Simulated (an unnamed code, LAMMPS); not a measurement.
# Hybrid functionals on Ga2O3 with crystalline order left by the classical run (80 atoms)

What does exact exchange change in Ga2O3 with crystalline order left by the classical run (80 atoms)?

Calculated with the unnamed code; Kohn-Sham DFT, PBE, PAW (set soft_2), plane waves.

Measured values to set the calculation against. The optical band gap of a magnetron-sputtered, nitrogen-annealed Ga2O3 film, amorphous by X-ray diffraction but with some nanocrystallites and oxygen deficiency, was obtained from its UV-visible transmittance (“Ultra‐High Performance Amorphous Ga2O3 Photodetector Arrays for Solar‐Blind Imaging”, 2021, PMC8529488): optical gap 4.98 eV.

This is a report of a sequence of runs, with most program output left out.

### Step 1. The structure

The cell holds 80 atoms: 32 Ga and 48 O. Its edges and angles: a = 9.332 Å, b = 9.332 Å, c = 9.332 Å, α = 90.0°, β = 90.0°, γ = 90.0°. 80 atoms (32 Fe, 48 O) placed at random at 4.44 g/cm³, melted at 5000 K for 10 ps at fixed volume with the Morse and Coulomb pair potential with partial charges (Pedone, Malavasi, Menziani, Cormack and Segre, J. Phys. Chem. B 110, 11780 (2006)). Quenched from 5000 K to 300 K at 20 K/ps and fixed volume, held 10 ps at zero pressure, then minimised at fixed cell. Then Fe was replaced by Ga and the cell scaled by 1.003 (the potential has no terms for the new elements, so the cell is a start for a DFT relaxation).

Limits known from the start: The quench rate of 20 K/ps is orders of magnitude faster than experiment, which tends to freeze in extra defects. The network of bonds at the start is that of the classical potential that made the cell, and needn't be the one that DFT or experiment would give. Only the Γ point is sampled, in a cell whose shortest periodic width is 9 Å.

### Step 2. The classical run that made the cell

A classical potential makes the cell, at a small fraction of what the same run would cost in DFT.

This step: classical MD, Morse and Coulomb pair potential with partial charges (Pedone, Malavasi, Menziani, Cormack and Segre, J. Phys. Chem. B 110, 11780 (2006)) (LAMMPS 22 Jul 2025 - Update 4).

in.lmp reads:

```
# melt-quench of Fe32O48
units metal
atom_style charge
boundary p p p
region box block 0 9.8526 0 9.8526 0 9.8526
create_box 2 box
mass 1 55.8450   # Fe
mass 2 15.9990   # O
create_atoms 1 random 32 180515 NULL overlap 1.5 maxtry 2000
create_atoms 2 random 48 180522 NULL overlap 1.5 maxtry 2000
pair_style hybrid/overlay pedone 5.5 coul/long 8.0
pair_coeff * * coul/long
pair_coeff 1 2 pedone 0.418981 1.620376 2.382183 2   # Fe-O
pair_coeff 2 2 pedone 0.042395 1.379316 3.618701 22   # O-O
set type 1 charge 1.8
set type 2 charge -1.2
kspace_style pppm 1.0e-4
neigh_modify delay 0 every 1 check yes
thermo_style custom step time temp pe press density
thermo_modify norm yes
timestep 0.002
thermo 100
min_style cg
minimize 1e-4 1e-4 200 2000
reset_timestep 0
velocity all create 5000 180516 mom yes dist gaussian
fix lim all nve/limit 0.05
fix lan all langevin 5000 5000 0.2 180517 zero yes
thermo 500
run 1000 post no
unfix lim
unfix lan
thermo 833
fix md all nvt temp 5000 5000 0.2
run 5000 post no
unfix md
thermo 11750
fix md all nvt temp 5000 300 0.2
run 117500 post no
unfix md
thermo 1666
fix md all npt temp 300 300 0.2 iso 0 0 2
run 5000 post no
unfix md
thermo 100
min_style cg
minimize 0 1e-3 2000 20000
write_dump all custom glass.dump id type xs ys zs modify sort id
```

Launch:

```console
> lmp -in in.lmp -log none -nocite
```

### Step 3. Plane-wave single point

This run is the reference for what follows, at a cutoff of 420 eV.

input.yaml reads:

```yaml
crystal:
  lattice:
    - [9.33223, 0.0, 0.0]
    - [0.0, 9.33223, 0.0]
    - [0.0, 0.0, 9.33223]
  atoms:
    - { symbol: Ga, position: [0.78589, 0.89556, 0.32552] }
    - { symbol: Ga, position: [0.62037, 0.61915, 0.28569] }
    - { symbol: Ga, position: [0.78982, 0.7906, 0.98784] }
    - { symbol: Ga, position: [0.79508, 0.10034, 0.81278] }
    - { symbol: Ga, position: [0.27668, 0.14934, 0.56482] }
    - { symbol: Ga, position: [0.27759, 0.10872, 0.07836] }
    - { symbol: Ga, position: [0.42426, 0.80864, 0.01754] }
    - { symbol: Ga, position: [0.10896, 0.89586, 0.83747] }
[... 68 atom lines left out ...]
    - { symbol: O, position: [0.61515, 0.9784, 0.23426] }
    - { symbol: O, position: [0.4477, 0.23987, 0.64913] }
    - { symbol: O, position: [0.62432, 0.77818, 0.42584] }
    - { symbol: O, position: [0.79568, 0.23692, 0.64364] }
kpoints:
  mp_grid: { grid: [1, 1, 1] }
hamiltonian:
  xc: pbe
scf:
  occupations: { method: gaussian, width: 0.025 }
output:
  forces: true
  stress: true
  populations: true
  dos:
    method: { smearing: { sigma: 0.08 } }
    de: 0.1
    projected: { site_lists: { Ga: [Ga], O: [O] } }
  eigenvalues: true
  write_density: true
  write_potential: true
  volumetric_format: npy
```

Launch:

```console
> dft run input.yaml --threads 4 --pin off --max-ram 8192MiB --backend cpu --events-out ev --progress --plain --runs-dir out
```

Wall time 18 s (4 threads of Arm Neoverse V1, shared host); peak memory 1.2 GiB; 66 s of CPU time.

Read from the output:

```
free energy                                      : -148310.8664 eV
free energy per atom                             : -1853.8858 eV/atom
SCF cycles                                       : 9
pressure                                         : 6.388 GPa
r.m.s. force component                           : 0.373 eV/Å
longest force                                    : 1.505 eV/Å
Fermi energy                                     : 9.831 eV
gap (highest filled to lowest empty level) : 2.119 eV
spilling of the projection                       : 0.0031
```

The r.m.s. force component of 0.37 eV/Å and the pressure of 6.4 GPa set the scale for the differences below.

### Step 4. Functional HSE06

HSE06 mixes in a quarter of exact exchange at short range, which counters self-interaction, at a higher cost.

This step: Kohn-Sham DFT, HSE06, PAW (set soft_2), plane waves (unnamed code).

Changes to input.yaml since step 3:

```diff
@@ -10,3 +10,3 @@
 hamiltonian:
-  xc: pbe
+  xc: hse06
 scf:
@@ -22,4 +22 @@
   eigenvalues: true
-  write_density: true
-  write_potential: true
-  volumetric_format: npy
```

It took 4.8 min on 4 threads; peak memory 3 GiB.

The program notes that the exchange threshold is loose for the stress and the SCF threshold is loose for the stress.

Forces differ from the reference by 101 meV/Å r.m.s., 27 % of their size; the pressure by -8.8 GPa and the gap by +1.8 eV. It took 4.8 min and 21 cycles; the reference's time can't be set against it, since the two runs asked for unlike analyses.

Numbers from this run:

```yaml
free_energy: -148321.5588 eV
free_energy_per_atom: -1854.0195 eV/atom
scf_cycles: 21
pressure: -2.461 GPa
r_m_s_force_component: 0.4126 eV/Å
longest_force: 1.617 eV/Å
fermi_energy: 9.452 eV
spacing_of_highest_filled_and_lowest_empty_level: 3.913 eV
spilling_of_the_projection: 0.003403
```

Length of the force by element and coordination:

```
element  coordination  atoms  mean length of the force (eV/Å)  spread   least   most
     Ga           all     32                            0.661   0.299  0.0857   1.26
     Ga             4      5                            0.784   0.448  0.0857   1.19
     Ga             5      5                            0.512   0.126   0.354  0.665
     Ga             6     22                            0.666   0.270   0.276   1.26
      O           all     48                            0.632   0.317  0.0912   1.62
      O             3     17                            0.583   0.273   0.133   1.07
      O             4     29                            0.668   0.346  0.0912   1.62
      O             5      2                            0.527  0.0355   0.492  0.562
```

Löwdin charges by element and coordination (they lack the spilled electrons, 0.030 e an atom on average):

```
element  coordination  atoms  mean charge (e)  spread   least    most
     Ga           all     32             1.12  0.0237    1.09    1.18
     Ga             4      5             1.17   0.013    1.14    1.18
     Ga             5      5             1.12  0.0095    1.11    1.14
     Ga             6     22             1.11  0.0107    1.09    1.13
      O           all     48           -0.696  0.0171  -0.743  -0.667
      O             3     17           -0.705  0.0092  -0.728  -0.688
      O             4     29           -0.691  0.0187  -0.743  -0.667
      O             5      2           -0.700  0.0094  -0.709  -0.690
```

States in the cell by windows of 1 eV, zero at the Fermi level; the larger projections on atomic orbitals stand beside the total:

```
from (eV)  to (eV)  total   O p  Ga s  Ga p
      -14      -10    0.0   0.0   0.0   0.0
      -10       -9    6.8   4.2   1.9   0.3
       -9       -8   28.2  18.1   6.9   1.8
       -8       -7   24.6  16.9   3.5   2.9
       -7       -6   34.1  24.9   2.2   4.9
       -6       -5   33.2  26.1   0.8   4.8
       -5       -4   44.0  37.4   0.5   4.7
       -4       -3   53.2  48.6   0.3   2.6
       -3       -2   62.0  59.2   0.2   0.8
       -2       -1    2.0   2.0   0.0   0.0
       -1        1    0.0   0.0   0.0   0.0
        1        2    1.8   0.0   1.1   0.0
        2        3    0.2   0.0   0.1   0.0
        3        4    0.0   0.0   0.0   0.0
        4        5    6.0   1.3   2.2   1.2
```

The curve was stored every 0.100 eV, coarse against its broadening of 0.08 eV, so these counts are rough.

Between -23 and -14 eV lie 416 more states.

The levels nearest the highest filled one (over half full), pooled over k-points and spins:

```
level less the highest filled one (eV)  occupation
                                -0.333           2
                                -0.270           2
                                -0.247           2
                                -0.173           2
                               -0.0273           2
                                     0           2
                                  3.91           0
                                  6.57           0
                                  6.71           0
                                  6.93           0
                                  7.05           0
                                  7.07           0
```

### Step 5. Functional r2SCAN (500 eV)

The meta-GGA r2SCAN uses the kinetic energy density as well as the density and its gradient. Besides, the cutoff goes from 420 to 500 eV.

This step: Kohn-Sham DFT, r2SCAN, PAW (set soft_2), plane waves (unnamed code).

Changes to input.yaml since step 4:

```diff
@@ -10,3 +10,3 @@
 hamiltonian:
-  xc: hse06
+  xc: r2scan
 scf:
```

Wall time 43 s (4 threads); peak memory 2.5 GiB; 2.8 min of CPU time.

Forces differ from the reference by 76 meV/Å r.m.s., 20 % of their size; the pressure by -8.7 GPa and the gap by +0.66 eV. It took 43 s and 10 cycles; the reference's time can't be set against it, since the two runs asked for unlike analyses.

### Step 6. Functional LDA

LDA has no gradient correction and tends to overbind.

This step: Kohn-Sham DFT, LDA, PAW (set soft_2), plane waves (unnamed code).

Changes to input.yaml since step 5:

```diff
@@ -10,3 +10,3 @@
 hamiltonian:
-  xc: r2scan
+  xc: lda
 scf:
```

Elapsed: 17 s, on 4 threads; peak memory 1.2 GiB.

Forces differ from the reference by 97 meV/Å r.m.s., 26 % of their size; the pressure by -14 GPa and the gap by -0.091 eV.

### Step 7. Functional PBE0

PBE0 mixes in a quarter of exact exchange at all ranges.

This step: Kohn-Sham DFT, PBE0, PAW (set soft_2), plane waves (unnamed code).

Changes to input.yaml since step 6:

```diff
@@ -10,3 +10,3 @@
 hamiltonian:
-  xc: lda
+  xc: pbe0
 scf:
```

Elapsed: 4.7 min, on 4 threads; peak memory 2.9 GiB.

Forces differ from the reference by 102 meV/Å r.m.s., 27 % of their size; the pressure by -9.0 GPa and the gap by +2.5 eV. It took 4.7 min and 20 cycles; the reference's time can't be set against it, since the two runs asked for unlike analyses.

### Step 8. Functional PBEsol

PBEsol restores the gradient expansion of exchange for slowly varying densities and usually gives shorter bonds in solids than PBE.

This step: Kohn-Sham DFT, PBEsol, PAW (set soft_2), plane waves (unnamed code).

Changes to input.yaml since step 7:

```diff
@@ -10,3 +10,3 @@
 hamiltonian:
-  xc: pbe0
+  xc: pbesol
 scf:
```

Wall time 17 s (4 threads); peak memory 1.2 GiB.

Forces differ from the reference by 39 meV/Å r.m.s., 11 % of their size; the pressure by -7.2 GPa and the gap by -0.078 eV.

### Step 9. Functional B3LYP

B3LYP mixes in a fifth of exact exchange at all ranges, with LYP correlation.

This step: Kohn-Sham DFT, B3LYP, PAW (set soft_2), plane waves (unnamed code).

Changes to input.yaml since step 8:

```diff
@@ -10,3 +10,3 @@
 hamiltonian:
-  xc: pbesol
+  xc: b3lyp
 scf:
```

It took 4.7 min on 4 threads; peak memory 2.9 GiB; 18 min of CPU time.

Forces differ from the reference by 102 meV/Å r.m.s., 27 % of their size; the pressure by -3.3 GPa and the gap by +2.1 eV. It took 4.7 min and 21 cycles; the reference's time can't be set against it, since the two runs asked for unlike analyses.

### Step 10. All settings compared

Each row is set against the plane-wave reference (Kohn-Sham DFT, PBE, PAW (set soft_2), plane waves; r.m.s. force component 0.373 eV/Å). Times are for 4 threads of Arm Neoverse V1, shared host. The reference's time includes grids, which some other runs skip.

```
                       run  Δ force, r.m.s. (meV/Å)  share of r.m.s. force (%)  Δ pressure (GPa)  Δ gap (eV)  cycles     time  host memory (GiB)
                 reference                        -                          -                 -           -       9     18 s                1.2
          functional HSE06                      101                       27.0             -8.85        1.79      21  4.8 min                3.0
functional r2SCAN (500 eV)                     76.3                       20.5             -8.72       0.657      10     43 s                2.5
            functional LDA                     96.8                       26.0             -13.8     -0.0908      10     17 s                1.2
           functional PBE0                      102                       27.3             -8.98        2.54      20  4.7 min                2.9
         functional PBEsol                     39.5                       10.6             -7.24     -0.0782       9     17 s                1.2
          functional B3LYP                      102                       27.4             -3.32        2.11      21  4.7 min                2.9
```

[end of part 1 of 2]

[Logs are printed without paths, hosts, clocks, repeated set-up lines and the standing remarks that a program may print on its own settings, such as how far it seeks lower states.]

[Hosts, paths, dates, database ids (printed as entryN), source tags and the programs' standing remarks are cut or masked in the printed files.]
